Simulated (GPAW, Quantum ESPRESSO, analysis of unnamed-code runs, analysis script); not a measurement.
## Where V_H puts its levels in MgH2 (P4_2/mnm) (GPAW)

At which Fermi levels does V_H in MgH2 (P4_2/mnm) change its charge? Model: a cell of 72 host atoms with 1 H taken out.

Main program and level: GPAW 26.7.0; GPAW plane-wave PAW DFT, PBEsol.

### Step 1. The starting structure

The cell holds 71 atoms: 24 Mg and 47 H. Its edges and angles: a = 8.950 Å, b = 8.950 Å, c = 9.023 Å, α = 90.0°, β = 90.0°, γ = 90.0°. It derives from MgH2 (space group P4_2/mnm). Nearest the centre at fractional (0.402, 0.598, 0.500): Mg25 at 1.93 Å, Mg61 at 1.95 Å, Mg67 at 1.95 Å, H47 at 2.48 Å, H9 at 2.74 Å, H27 at 2.74 Å, H64 at 2.74 Å, H28 at 2.74 Å.

Structure file:

```xyz
71
Lattice="8.9503 0.0000 0.0000 0.0000 8.9503 0.0000 0.0000 0.0000 9.0228" Properties=species:S:1:pos:R:3 pbc="T T T"
Mg    2.2376    2.2376    1.5038
Mg    0.0000    0.0000    0.0000
H     3.1127    3.1127    0.0000
H     3.6000    0.8752    1.5038
H     1.3624    1.3624    0.0000
H     0.8752    3.6000    1.5038
Mg    2.2376    2.2376    4.5114
Mg    0.0000    0.0000    3.0076
H     3.1127    3.1127    3.0076
H     3.6000    0.8752    4.5114
H     1.3624    1.3624    3.0076
H     0.8752    3.6000    4.5114
Mg    2.2376    2.2376    7.5190
Mg    0.0000    0.0000    6.0152
H     3.1127    3.1127    6.0152
H     3.6000    0.8752    7.5190
H     1.3624    1.3624    6.0152
H     0.8752    3.6000    7.5190
Mg    2.2376    6.7128    1.5038
Mg    0.0000    4.4752    0.0000
H     3.1127    7.5879    0.0000
H     3.6000    5.3503    1.5038
H     1.3624    5.8376    0.0000
H     0.8752    8.0752    1.5038
Mg    2.2376    6.7128    4.5114
Mg    0.0000    4.4752    3.0076
H     3.1127    7.5879    3.0076
H     1.3624    5.8376    3.0076
H     0.8752    8.0752    4.5114
Mg    2.2376    6.7128    7.5190
Mg    0.0000    4.4752    6.0152
H     3.1127    7.5879    6.0152
H     3.6000    5.3503    7.5190
H     1.3624    5.8376    6.0152
H     0.8752    8.0752    7.5190
Mg    6.7128    2.2376    1.5038
Mg    4.4752    0.0000    0.0000
H     7.5879    3.1127    0.0000
H     8.0752    0.8752    1.5038
H     5.8376    1.3624    0.0000
H     5.3503    3.6000    1.5038
Mg    6.7128    2.2376    4.5114
Mg    4.4752    0.0000    3.0076
H     7.5879    3.1127    3.0076
H     8.0752    0.8752    4.5114
H     5.8376    1.3624    3.0076
H     5.3503    3.6000    4.5114
Mg    6.7128    2.2376    7.5190
Mg    4.4752    0.0000    6.0152
H     7.5879    3.1127    6.0152
H     8.0752    0.8752    7.5190
H     5.8376    1.3624    6.0152
H     5.3503    3.6000    7.5190
Mg    6.7128    6.7128    1.5038
Mg    4.4752    4.4752    0.0000
H     7.5879    7.5879    0.0000
H     8.0752    5.3503    1.5038
H     5.8376    5.8376    0.0000
H     5.3503    8.0752    1.5038
Mg    6.7128    6.7128    4.5114
Mg    4.4752    4.4752    3.0076
H     7.5879    7.5879    3.0076
H     8.0752    5.3503    4.5114
H     5.8376    5.8376    3.0076
H     5.3503    8.0752    4.5114
Mg    6.7128    6.7128    7.5190
Mg    4.4752    4.4752    6.0152
H     7.5879    7.5879    6.0152
H     8.0752    5.3503    7.5190
H     5.8376    5.8376    6.0152
H     5.3503    8.0752    7.5190
```

Known beforehand: the electronic dielectric constant, (4.17, 4.17, 4.22) along x, y and z, and the static one, (12.03, 12.03, 8.56) along x, y and z, from a response run on this crystal (DFPT, PBEsol, ph.x of Quantum ESPRESSO) at that run's own cell.

The cell's shortest repeat is 9.0 Å.

### Step 2. GPAW: the charge states

Each charge needs its own total energy at its own relaxed structure. GPAW starts from the structures that Quantum ESPRESSO relaxed in the same cell. A uniform background keeps charged cells neutral.

Method: GPAW plane-wave PAW DFT, PBEsol. One state in full; the table below says how the others differ.

run.py

```python
import numpy as np
from ase.io import read, write
from ase.parallel import parprint, world
from gpaw import GPAW, PW
from gpaw import setup_paths
from ase.optimize import BFGS

setup_paths.insert(0, '.')
atoms = read('structure.xyz')
calc = GPAW(mode=PW(550),
            xc='PBEsol',
            kpts=[[0.25, 0.25, 0.25]],
            charge=-1,
            occupations={'name': 'fermi-dirac', 'width': 0.001},
            nbands=152,
            convergence={'density': 1e-05, 'forces': 0.001},
            maxiter=150,
            symmetry='off',
            txt='gpaw.txt')
atoms.calc = calc
opt = BFGS(atoms, trajectory='relax.traj', logfile='-')
done = opt.run(fmax=0.02, steps=80)
parprint('Converged:', done)
energy = atoms.get_potential_energy()
forces = atoms.get_forces()
parprint(f'Energy: {energy:.6f} eV, largest force {np.linalg.norm(forces, axis=1).max():.4f} eV/A')
calc.write('gs.gpw')
write('final.xyz', atoms)
for s in range(calc.get_number_of_spins()):
    parprint('Levels (eV), spin', s, calc.get_eigenvalues(kpt=0, spin=s)[-16:].round(3))
field = calc.get_electrostatic_potential()
if world.rank == 0:
    np.save('potential.npy', field)
field = calc.get_pseudo_density()
if world.rank == 0:
    np.save('density.npy', field)
```

structure.xyz

```xyz
71
Lattice="8.950342199237694 0.0 0.0 0.0 8.950342199237692 0.0 0.0 0.0 9.022820340952702" Properties=species:S:1:pos:R:3 pbc="T T T"
Mg       2.23286240       2.22581589       1.50676552
Mg      -0.02602279       0.02627388      -0.00041741
[... 6 atom lines left out ...]
H        3.12179850       3.07902378       2.97111586
[... 5 atom lines left out ...]
H        3.14245828       3.05532033       6.05659109
[... 9 atom lines left out ...]
Mg       2.43777892       6.51122712       4.51308198
[... 1 atom line left out ...]
H        3.08117602       7.63278109       2.96500874
H        1.32485708       5.86153690       2.96444196
[... 3 atom lines left out ...]
H        3.09482999       7.62210469       6.05908393
[... 1 atom line left out ...]
H        1.32217979       5.86641772       6.06042256
[... 12 atom lines left out ...]
H        5.36558773       3.57794313       4.51215182
[... 13 atom lines left out ...]
Mg       4.38149603       4.57346452       3.08149120
[... 2 atom lines left out ...]
H        5.89443098       5.80938307       2.96834152
[... 2 atom lines left out ...]
Mg       4.37940396       4.56801338       5.94254549
[... 2 atom lines left out ...]
H        5.87659472       5.82463492       6.05090586
H        5.36615486       8.08601670       7.52874825
```

Command:

```sh
> gpaw-setup -f PBEsol H Mg
> OMP_NUM_THREADS=1 mpirun -n 8 gpaw python run.py > stdout
```

Output:

```text
[shortened: banners, details of potentials and solvers, and blank lines are left out]
Input parameters:
  mode=PW(ecut=550.0),
  charge=-1,
  convergence={'density': 1e-05, 'forces': 0.001},
  kpts=KPoints(kpts=array([[0.25, 0.25, 0.25]])),
  maxiter=150,
  nbands=152,
  occupations=Occupations(name='fermi-dirac', width=0.001),
  symmetry=Symmetry(point_group=False, time_reversal=False),
  xc=XC(name='PBEsol')
    / | H          H        |
   /Mg|   Mg         Hg     |
  /  HMg     H          H   |
 *   H| H       H  H   Mg   |
 |  Mg| MgH   Mg   MgH      |
 |    Mg  HMg    Mg  Hg     |
 |   H|      H  H       H   |
 |    | Mg  Mg  H  Mg       |
 |    | H Hg  Mg   H Hg   Mg|
 |    .---H--H---Mg--H--H---.
 |   H       H  H       H  /
 |  /   Mg         Mg     /
 | /      H    Mg    H   /
 |/             H       /
Atoms  # Å, Bohr magnetons
|    | symbol |         x |         y |         z |    initial magnetic moments |
|  0 |     Mg |  2.232862 |  2.225816 |  1.506766 | ( 0.0000,  0.0000,  0.0000) |
[...]
Unit cell  # Å
| periodic |        x |        y |        z |  lengths |    angles |
|      yes | 8.950342 | 0.000000 | 0.000000 | 8.950342 | 90.000000 |
|      yes | 0.000000 | 8.950342 | 0.000000 | 8.950342 | 90.000000 |
|      yes | 0.000000 | 0.000000 | 9.022820 | 9.022820 | 90.000000 |
Number of symmetries: 1
|   | kind |            matrix            |
| 0 |  E   |  1, 0, 0,  0, 1, 0,  0, 0, 1 |
BZ-sampling:
  Number of BZ points: 1
  Number of IBZ points: 1
K-points  # in reciprocal-cell coordinates
|   |                                coordinates |     weight |
[...]
|iter:   2| | -224.163561 | -1.11 | -0.96 |      |
|iter:   3| | -212.998606 | -0.17 | -0.99 |      |
|iter:   4| | -212.802891 | -1.16 | -1.65 |      |
[...]
|iter:  10| | -212.826431c| -6.43 | -5.09c|      |
|iter:  11| | -212.826431c| -7.09 | -5.42c|      |
|iter:  12| | -212.826431c| -7.57c| -5.95c|      |
|iter:  13| | -212.826431c| -7.90c| -6.55c|-4.73c|
Converged in 13 steps
[...]
Energy contributions relative to reference atoms: (reference = -131079.935356)
Energy contributions:
  Kinetic:         145.506653
  Coulomb:        -123.130653
  Zero:             -1.147494
  External:          0.000000
  Xc:             -234.054937
  Entropy:          -0.000000
[...]
Free energy:    -212.826431
  Extrapolated:   -212.826431
[...]
Fermi level: 3.273
[...]
| band index |      eig [eV] | occ [0-2] |
|          0 |       -73.188 |     2.000 |
[...]
Gap: 1.337 eV
[...]
Forces  # eV/Ang
|        x |        y |        z |
|  0.00260 |  0.00944 | -0.00597 |  # Mg   0
[...]
SCF iterations
|iter     | |      energy | eigst |  dens |force |
[...]
Converged in 8 steps
[...]
Energy contributions relative to reference atoms: (reference = -131079.935356)
Energy contributions:
  Kinetic:         145.508935
  Coulomb:        -123.134052
  Zero:             -1.147623
  External:          0.000000
  Xc:             -234.054096
  Entropy:          -0.000000
[...]
Free energy:    -212.826835
  Extrapolated:   -212.826835
[...]
Fermi level: 3.273
[...]
| band index |      eig [eV] | occ [0-2] |
|          0 |       -73.187 |     2.000 |
[...]
Gap: 1.343 eV
[...]
Forces  # eV/Ang
|        x |        y |        z |
| -0.00065 | -0.00143 |  0.00101 |  # Mg   0
[key lines of the parts left out:]
dipole moment: (-28.990286, 20.101841, -13.308293)  # |e|*Ang
```

Elapsed: 51 s, on 8 MPI ranks of Arm Neoverse V2, shared host; peak memory 3.3 GiB; 6.8 min of CPU time.

The runs, on 8 MPI ranks of Arm Neoverse V2, shared host:

| charge | moment held (μB) | k-points | occupations | outcome | force calls | largest force component (eV/Å) | time |
| --- | --- | --- | --- | --- | --- | --- | --- |
| −1 | no spin | one point at (¼, ¼, ¼) | 0.001 eV wide | converged | 3 | 0.0080 | 51 s |
| +1 | no spin | one point at (¼, ¼, ¼) | 0.001 eV wide | converged | 6 | 0.013 | 85 s |
| 0 | 1 | one point at (¼, ¼, ¼) | 0.001 eV wide | converged | 2 | 0.014 | 70 s |

### Step 3. Corrections and levels

A charged cell interacts with its periodic copies and the background. The energy of a point charge, screened by the host's static dielectric constant, removes the leading part. The potential at far atoms (Gaussian weight of 0.7 Å), less the host's and less the model's, gives a shift, which enters times the charge.

The host is the defect-free supercell at the same k-points; band edges come from the unit cell, dense mesh. Chemical potentials: H (H2 molecule) and Mg (hcp), in the same program.

GPAW, by state, in eV:

```
charge  moment (μB)  energy over the host, electrons at the valence top  point-charge term  shift at far sites  its spread  correction
    −1            0                                               7.422              0.210               0.028       0.059       0.181
    +1            0                                               2.105              0.210              -0.040       0.073       0.169
     0            1                                               4.719              0.000              -0.009       0.011       0.000
```

Potentials at atomic sites for charge −1, some of the atoms:

| atom | distance from the model charge, at the starting site (Å) | potential less the host's (eV) | point-charge model (eV) |
| --- | --- | --- | --- |
| Mg25 | 1.642 | 0.424 | 0.456 |
| H70 | 2.789 | -0.022 | 0.089 |
| H15 | 2.804 | -0.032 | 0.087 |
| H65 | 3.245 | -0.068 | 0.063 |
| H29 | 3.752 | 0.592 | 0.015 |
| Mg26 | 3.998 | -0.079 | -0.008 |
| H6 | 4.439 | -0.082 | -0.070 |
| Mg66 | 4.545 | -0.080 | -0.071 |
| H62 | 4.810 | 0.044 | -0.045 |
| H44 | 4.851 | -0.028 | -0.046 |
| H58 | 5.064 | -0.043 | -0.086 |
| Mg36 | 5.309 | -0.075 | -0.094 |
| H16 | 5.398 | -0.121 | -0.078 |
| H38 | 6.421 | -0.085 | -0.113 |
| H39 | 6.997 | 0.077 | -0.108 |

Levels between the charges obtained, the lowest state of each, in eV from the valence top:

```csv
level,corrected,uncorrected
(+1/0),2.444,2.614
(0/−1),2.884,2.702
```

Limit set by the element alone; other compounds of these elements are not counted. Chemical potentials from the elements' reference states: H 0.00 eV, Mg -0.63 eV. Formation energy by charge state (H-rich; gap 3.52 eV):

```csv
charge,at valence top (eV),at conduction bottom (eV),correction included (eV)
+1,-1.09,2.43,0.17
0,1.36,1.36,0.00
−1,4.24,0.72,0.18
```

(Fermi level (eV), lowest formation energy (eV)): (0.00, -1.09), (0.32, -0.77), (0.64, -0.45), (0.96, -0.13), (1.28, 0.19), (1.60, 0.51), (1.92, 0.83), (2.24, 1.15), (2.56, 1.36), (2.88, 1.36), (3.20, 1.04), (3.52, 0.72)

Limit set by the element alone; other compounds of these elements are not counted. Chemical potentials from the elements' reference states: Mg 0.00 eV, H -0.31 eV. Formation energies (Mg-rich), with the Fermi level at the valence top and at the conduction bottom (gap 3.52 eV):

```
charge  at valence top (eV)  at conduction bottom (eV)  correction included (eV)
    +1                -1.40                       2.12                      0.17
     0                 1.04                       1.04                      0.00
    −1                 3.93                       0.40                      0.18
```

(Fermi level (eV), lowest formation energy (eV)): (0.00, -1.40), (0.32, -1.08), (0.64, -0.76), (0.96, -0.44), (1.28, -0.12), (1.60, 0.20), (1.92, 0.52), (2.24, 0.84), (2.56, 1.04), (2.88, 1.04), (3.20, 0.72), (3.52, 0.40)

### Step 4. Outcome

```json
{"gap of the host": "3.52 eV", "level (plus 1/0)": "2.44 eV above the valence top", "level (0/minus 1)": "2.88 eV above the valence top", "formation energy at charge plus 1, Fermi level at the valence top, the exchanged atoms from their elements": "-1.09 eV", "formation energy at charge 0, Fermi level at the valence top, the exchanged atoms from their elements": "1.36 eV", "formation energy at charge minus 1, Fermi level at the valence top, the exchanged atoms from their elements": "4.24 eV"}
```

With GPAW, V_H has (+1/0) at 2.44 and (0/−1) at 2.88 eV above the valence top, in a gap of 3.52 eV (charges −1 to +1 were run). The largest correction, 0.181 eV at charge −1, is 0.210 eV from the point charge and -0.028 eV from the shift. Under H-rich conditions the lowest formation energy of the charges run is negative for Fermi levels from 0.00 to 1.09 eV. Under Mg-rich conditions the lowest formation energy of the charges run is negative for Fermi levels from 0.00 to 1.40 eV. The elemental reference is the H2 molecule, taken at 0 K, with no correction of the binding and no zero-point energy. What this leaves open: one k-point off the zone centre stands for the whole zone; periodic copies of the defect are only 9.0 Å apart; PBEsol makes the gap too small and tends to spread out bound carriers.

[Logs are printed without paths, hosts, clocks, repeated set-up lines and the standing remarks that a program may print on its own settings, such as how far it seeks lower states.]

[Hosts, paths, dates, database ids (printed as entryN), source tags and the programs' standing remarks are cut or masked in the printed files.]

[Where a table of states has a column of steps, it counts the stored structures, which are thinned; the runs took as many ionic steps or more.]

[For some hosts the program warned that the k-mesh of the response run may be too coarse for force constants and the static dielectric constant; such warnings are not shown here.]

[This study's Quantum ESPRESSO runs used version 7.5.]
